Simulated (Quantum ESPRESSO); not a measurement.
# The valence band of KPF6 as photoemission sees it, part 2 of 14

Aim: the valence spectrum of KPF6 from He I to hard X-rays, and which orbitals make each feature.

Quantum ESPRESSO 7.5; DFT, LDA, plane waves, ultrasoft GBRV pseudopotentials, scalar-relativistic.

So far. Step 2 (The base run: self-consistent run): At this level the gap is 7.29 eV on the k-mesh of the self-consistent run, which can miss the band edges.

### 3. The base run: levels for the DOS

The levels for the density of states are solved on the fixed potential, without another SCF cycle.

The input, nscf.in:

```
&control
  calculation = 'nscf'
  prefix = 'pes'
  outdir = './tmp'
  pseudo_dir = './pp'
  verbosity = 'high'
/
&system
  ibrav = 0
  nat = 8
  ntyp = 3
  ecutwfc = 40.0
  ecutrho = 200.0
  occupations = 'smearing'
  nbnd = 48
  smearing = 'fd'
  degauss = 0.00147
/
&electrons
  conv_thr = 4.8e-08
  mixing_beta = 0.5
  electron_maxstep = 120
  diago_full_acc = .true.
/
ATOMIC_SPECIES
K 39.0983 k_lda_v1.4.uspp.F.UPF
P 30.9738 p_lda_v1.5.uspp.F.UPF
F 18.9984 f_lda_v1.4.uspp.F.UPF
CELL_PARAMETERS angstrom
 2.573384399 1.485744176 4.670025813
 -2.573384399 1.485744176 4.670025813
 0.000000000 -2.971488351 4.670025813
ATOMIC_POSITIONS crystal
K 0.500000000 0.500000000 0.500000000
P 0.000000000 0.000000000 0.000000000
F 0.081337980 0.637054720 0.081337980
F 0.081337980 0.081337980 0.637054720
F 0.637054720 0.081337980 0.081337980
F 0.362945280 0.918662020 0.918662020
F 0.918662020 0.918662020 0.362945280
F 0.918662020 0.362945280 0.918662020
K_POINTS automatic
8 8 8 0 0 0
```

Command:

```bash
OMP_NUM_THREADS=1 mpirun -n 4 pw.x -nk 4 -in nscf.in > nscf.out
```

The log of the run:

```text
[banner, memory and clock lines left out]
Program PWSCF v.7.5 starts

          URL

     Atomic positions and unit cell read from directory:
     ./tmp/pes.save/

     Message from routine setup:
     using ibrav=0 with symmetry is DISCOURAGED, use correct ibrav instead

     G-vector sticks info

     bravais-lattice index     =            0
     lattice parameter (alat)  =      10.4601  a.u.
     unit-cell volume          =     722.9626 (a.u.)^3
     number of atoms/cell      =            8
     number of atomic types    =            3
     number of electrons       =        56.00
     number of Kohn-Sham states=           48
     kinetic-energy cutoff     =      40.0000  Ry
     charge density cutoff     =     200.0000  Ry
     Exchange-correlation=  SLA  PZ   NOGX NOGC
                           (   1   1   0   0   0   0   0)

     celldm(1)=  10.460088  celldm(2)=   0.000000  celldm(3)=   0.000000
     celldm(4)=   0.000000  celldm(5)=   0.000000  celldm(6)=   0.000000

     crystal axes: (cart. coord. in units of alat)
               a(1) = (   0.464909   0.268415   0.843690 )
               a(2) = (  -0.464909   0.268415   0.843690 )
               a(3) = (   0.000000  -0.536831   0.843690 )

     reciprocal axes: (cart. coord. in units 2 pi/alat)
               b(1) = (  1.075479  0.620928  0.395090 )
               b(2) = ( -1.075479  0.620928  0.395090 )
               b(3) = ( -0.000000 -1.241856  0.395090 )

     PseudoPot. # 1 for K  read from file:
     ./pp/k_lda_v1.4.uspp.F.UPF
     Pseudo is Ultrasoft + core correction, Zval =  9.0
     Generated by new atomic code, or converted to UPF format
     Using radial grid of  841 points,  6 beta functions with:
                l(1) =   0
                l(2) =   0
                l(3) =   1
                l(4) =   1
                l(5) =   2
                l(6) =   2
     Q(r) pseudized with  6 coefficients,  rinner =    1.500   1.500   1.500
                                                       1.500   1.500

     PseudoPot. # 2 for P  read from file:
     ./pp/p_lda_v1.5.uspp.F.UPF
     Pseudo is Ultrasoft + core correction, Zval =  5.0
     Generated by new atomic code, or converted to UPF format
     Using radial grid of  903 points,  6 beta functions with:
                l(1) =   0
                l(2) =   0
                l(3) =   1
                l(4) =   1
                l(5) =   2
                l(6) =   2
     Q(r) pseudized with  8 coefficients,  rinner =    1.300   1.300   1.300
                                                       1.300   1.300

     PseudoPot. # 3 for F  read from file:
     ./pp/f_lda_v1.4.uspp.F.UPF
     Pseudo is Ultrasoft, Zval =  7.0
     Generated by new atomic code, or converted to UPF format
     Using radial grid of  799 points,  4 beta functions with:
                l(1) =   0
                l(2) =   0
                l(3) =   1
                l(4) =   1
     Q(r) pseudized with  8 coefficients,  rinner =    0.950   0.950   0.950

     atomic species   valence    mass     pseudopotential
     K                 9.00    39.09830     K ( 1.00)
     P                 5.00    30.97380     P ( 1.00)
     F                 7.00    18.99840     F ( 1.00)

     12 Sym. Ops., with inversion, found

                                    s                        frac. trans.

      isym =  1     identity

 cryst.   s( 1) = (     1          0          0      )
                  (     0          1          0      )
                  (     0          0          1      )

 cart.    s( 1) = (  1.0000000 -0.0000000 -0.0000000 )
                  ( -0.0000000  1.0000000  0.0000000 )
                  ( -0.0000000 -0.0000000  1.0000000 )

      isym =  2     180 deg rotation - cart. axis [1,0,0]

 cryst.   s( 2) = (     0         -1          0      )
                  (    -1          0          0      )
                  (     0          0         -1      )

 cart.    s( 2) = (  1.0000000  0.0000000  0.0000000 )
                  ( -0.0000000 -1.0000000 -0.0000000 )
                  (  0.0000000  0.0000000 -1.0000000 )

      isym =  3     120 deg rotation - cryst. axis [0,0,1]

 cryst.   s( 3) = (     0          1          0      )
                  (     0          0          1      )
                  (     1          0          0      )

 cart.    s( 3) = ( -0.5000000 -0.8660254  0.0000000 )
                  (  0.8660254 -0.5000000  0.0000000 )
                  ( -0.0000000  0.0000000  1.0000000 )

      isym =  4     120 deg rotation - cryst. axis [0,0,-1]

 cryst.   s( 4) = (     0          0          1      )
                  (     1          0          0      )
                  (     0          1          0      )

 cart.    s( 4) = ( -0.5000000  0.8660254 -0.0000000 )
                  ( -0.8660254 -0.5000000  0.0000000 )
                  (  0.0000000  0.0000000  1.0000000 )

      isym =  5     180 deg rotation - cryst. axis [0,1,0]

 cryst.   s( 5) = (    -1          0          0      )
[...]
cart.    s( 5) = ( -0.5000000 -0.8660254  0.0000000 )
[...]
isym =  6     180 deg rotation - cryst. axis [1,1,0]

 cryst.   s( 6) = (     0          0         -1      )
[...]
cart.    s( 6) = ( -0.5000000  0.8660254 -0.0000000 )
[...]
isym =  7     inversion

 cryst.   s( 7) = (    -1          0          0      )
[...]
cart.    s( 7) = ( -1.0000000  0.0000000  0.0000000 )
[...]
isym =  8     inv. 180 deg rotation - cart. axis [1,0,0]

 cryst.   s( 8) = (     0          1          0      )
[...]
cart.    s( 8) = ( -1.0000000 -0.0000000 -0.0000000 )
[...]
isym =  9     inv. 120 deg rotation - cryst. axis [0,0,1]

 cryst.   s( 9) = (     0         -1          0      )
[...]
cart.    s( 9) = (  0.5000000  0.8660254 -0.0000000 )
[...]
isym = 10     inv. 120 deg rotation - cryst. axis [0,0,-1]

 cryst.   s(10) = (     0          0         -1      )
[...]
cart.    s(10) = (  0.5000000 -0.8660254  0.0000000 )
[...]
isym = 11     inv. 180 deg rotation - cryst. axis [0,1,0]

 cryst.   s(11) = (     1          0          0      )
                  (     0          0          1      )
                  (     0          1          0      )

 cart.    s(11) = (  0.5000000  0.8660254 -0.0000000 )
                  (  0.8660254 -0.5000000  0.0000000 )
                  ( -0.0000000  0.0000000  1.0000000 )

      isym = 12     inv. 180 deg rotation - cryst. axis [1,1,0]

[...]
0.0000   0.0000   0.0000   0.0000   0.0000   0.0000   0.0000   0.0000

          k =-0.0000-0.1552 0.0494 (  3099 PWs)   bands (ev):

   -24.9352 -23.2506 -21.0198 -20.9532 -20.9369 -20.0650 -20.0602  -8.6538
    -8.6283  -8.6217  -8.0802  -5.2618  -4.9102  -4.8483  -3.4371  -3.3395
    -3.3222  -2.4956  -2.4665  -1.0903  -1.0316  -0.8816  -0.8232  -0.7813
    -0.6988   0.0236   0.0426   0.1190   7.7456  10.3997  12.0268  12.1277
[...]
occupation numbers
[...]
k =-0.0000-0.3105 0.0988 (  3106 PWs)   bands (ev):

[...]
occupation numbers
[...]
k =-0.0000-0.4657 0.1482 (  3084 PWs)   bands (ev):

[...]
occupation numbers
[...]
k = 0.0000 0.6209-0.1975 (  3094 PWs)   bands (ev):

[...]
occupation numbers
[...]
k =-0.1344-0.0776 0.0988 (  3105 PWs)   bands (ev):

[...]
occupation numbers
[...]
k =-0.1344-0.2328 0.1482 (  3095 PWs)   bands (ev):

[...]
occupation numbers
[...]
k =-0.1344-0.3881 0.1975 (  3086 PWs)   bands (ev):

[...]
occupation numbers
[...]
k =-0.1344 0.6985-0.1482 (  3084 PWs)   bands (ev):

[...]
occupation numbers
[...]
k =-0.1344 0.5433-0.0988 (  3092 PWs)   bands (ev):

[...]
occupation numbers
[...]
k =-0.1344 0.3881-0.0494 (  3089 PWs)   bands (ev):

[...]
occupation numbers
[...]
k =-0.1344 0.2328-0.0000 (  3096 PWs)   bands (ev):

[...]
occupation numbers
[...]
k =-0.2689-0.1552 0.1975 (  3095 PWs)   bands (ev):

[...]
occupation numbers
[...]
k =-0.2689-0.3105 0.2469 (  3088 PWs)   bands (ev):

[...]
occupation numbers
[...]
k =-0.2689 0.7762-0.0988 (  3076 PWs)   bands (ev):

[...]
occupation numbers
[...]
k =-0.2689 0.6209-0.0494 (  3088 PWs)   bands (ev):

[...]
occupation numbers
[...]
k =-0.2689 0.4657-0.0000 (  3090 PWs)   bands (ev):

[...]
k =-0.4033-0.2328 0.2963 (  3080 PWs)   bands (ev):

[...]
k =-0.4033 0.8538-0.0494 (  3087 PWs)   bands (ev):

[...]
k =-0.4033 0.6985-0.0000 (  3094 PWs)   bands (ev):

[...]
k = 0.5377 0.3105-0.3951 (  3090 PWs)   bands (ev):

[...]
k =-0.0000 0.0000 0.1482 (  3075 PWs)   bands (ev):

[...]
k =-0.0000-0.1552 0.1975 (  3088 PWs)   bands (ev):

[...]
k =-0.0000-0.3105 0.2469 (  3085 PWs)   bands (ev):

[...]
k = 0.0000 0.7762-0.0988 (  3090 PWs)   bands (ev):

[...]
k = 0.0000 0.6209-0.0494 (  3093 PWs)   bands (ev):

[...]
k = 0.0000 0.4657-0.0000 (  3099 PWs)   bands (ev):

[...]
k = 0.0000 0.3105 0.0494 (  3099 PWs)   bands (ev):

[...]
k =-0.1344-0.0776 0.2469 (  3082 PWs)   bands (ev):

[...]
k =-0.1344-0.2328 0.2963 (  3084 PWs)   bands (ev):

[...]
k =-0.1344 0.8538-0.0494 (  3088 PWs)   bands (ev):

[...]
k =-0.1344 0.6985-0.0000 (  3091 PWs)   bands (ev):

[...]
k =-0.1344 0.5433 0.0494 (  3092 PWs)   bands (ev):

[...]
k =-0.1344 0.3881 0.0988 (  3094 PWs)   bands (ev):

[...]
k =-0.2689-0.1552 0.3457 (  3080 PWs)   bands (ev):

[...]
k =-0.2689 0.9314-0.0000 (  3074 PWs)   bands (ev):

[...]
k =-0.2689 0.7762 0.0494 (  3096 PWs)   bands (ev):

[...]
k =-0.2689 0.6209 0.0988 (  3084 PWs)   bands (ev):

[...]
k =-0.2689 0.4657 0.1482 (  3089 PWs)   bands (ev):

[...]
k = 0.6722 0.3881-0.3457 (  3088 PWs)   bands (ev):

[...]
k = 0.6722 0.2328-0.2963 (  3094 PWs)   bands (ev):

[...]
k = 0.6722 0.0776-0.2469 (  3087 PWs)   bands (ev):

[...]
k = 0.6722-0.0776-0.1975 (  3092 PWs)   bands (ev):

[...]
k = 0.5377 0.3105-0.2469 (  3092 PWs)   bands (ev):

[...]
k = 0.5377 0.1552-0.1975 (  3097 PWs)   bands (ev):

[...]
k = 0.4033 0.2328-0.1482 (  3099 PWs)   bands (ev):

[...]
k =-0.0000 0.0000 0.2963 (  3090 PWs)   bands (ev):

[...]
k =-0.0000-0.1552 0.3457 (  3086 PWs)   bands (ev):

[...]
k = 0.0000 0.9314-0.0000 (  3085 PWs)   bands (ev):

[...]
k = 0.0000 0.7762 0.0494 (  3103 PWs)   bands (ev):

[...]
k = 0.0000 0.6209 0.0988 (  3092 PWs)   bands (ev):

[...]
k =-0.1344-0.0776 0.3951 (  3078 PWs)   bands (ev):

[...]
k =-0.1344 1.0090 0.0494 (  3084 PWs)   bands (ev):

[...]
k =-0.1344 0.8538 0.0988 (  3091 PWs)   bands (ev):

[...]
k =-0.1344 0.6985 0.1482 (  3093 PWs)   bands (ev):

[...]
k = 0.8066 0.4657-0.2963 (  3087 PWs)   bands (ev):

[...]
k = 0.8066 0.3105-0.2469 (  3089 PWs)   bands (ev):

[...]
k = 0.8066 0.1552-0.1975 (  3080 PWs)   bands (ev):

[...]
occupation numbers
[...]
k = 0.6722 0.3881-0.1975 (  3096 PWs)   bands (ev):

[...]
occupation numbers
[...]
k =-0.0000 0.0000 0.4445 (  3054 PWs)   bands (ev):

[...]
occupation numbers
[...]
k = 0.0000 1.0866 0.0988 (  3062 PWs)   bands (ev):

[...]
occupation numbers
[...]
k = 0.0000 0.9314 0.1482 (  3074 PWs)   bands (ev):

[...]
occupation numbers
[...]
k = 0.9410 0.5433-0.2469 (  3056 PWs)   bands (ev):

[...]
occupation numbers
[...]
k = 0.9410 0.3881-0.1975 (  3072 PWs)   bands (ev):

[...]
occupation numbers
[...]
k = 0.0000 0.0000-0.5926 (  3054 PWs)   bands (ev):

[...]
11.8407  11.8407  13.0175  13.0175  14.1537  14.8595  14.8595  15.4792
    15.7531  15.7531  17.5078  17.5078  17.6438  18.0741  18.2211  18.2211

     occupation numbers
     1.0000   1.0000   1.0000   1.0000   1.0000   1.0000   1.0000   1.0000
     1.0000   1.0000   1.0000   1.0000   1.0000   1.0000   1.0000   1.0000
     1.0000   1.0000   1.0000   1.0000   1.0000   1.0000   1.0000   1.0000
     1.0000   1.0000   1.0000   1.0000   0.0000   0.0000   0.0000   0.0000
     0.0000   0.0000   0.0000   0.0000   0.0000   0.0000   0.0000   0.0000
     0.0000   0.0000   0.0000   0.0000   0.0000   0.0000   0.0000   0.0000

     the Fermi energy is     3.1740 ev
     (compare with:     3.1842 eV, computed in scf)

     XML data file, pseudopotentials, collected wavefunctions

                                        0.00s GPU  (    1214 calls)
```

Run time: 75 s. Hardware: 4 MPI ranks of Intel Xeon Platinum 8375C at 2.90GHz (Ice Lake), shared host.

This step gave:

```yaml
fermi_energy: 3.174 eV
```

(Continued in part 3 of 14.)

[Logs are printed without paths, hosts, clocks, repeated set-up lines and the standing remarks that a program may print on its own settings, such as how far it seeks lower states.]

[Hosts, paths, dates, database ids (printed as entryN), source tags and the programs' standing remarks are cut or masked in the printed files.]

[Maps of the electrostatic potential energy from the unnamed code leave out the sawtooth potential of an applied field or a dipole correction, so their vacuum need not be flat; work functions include it.]

[Peak lists hold at most the 14 tallest peaks of each spectrum; further lines can be left out.]
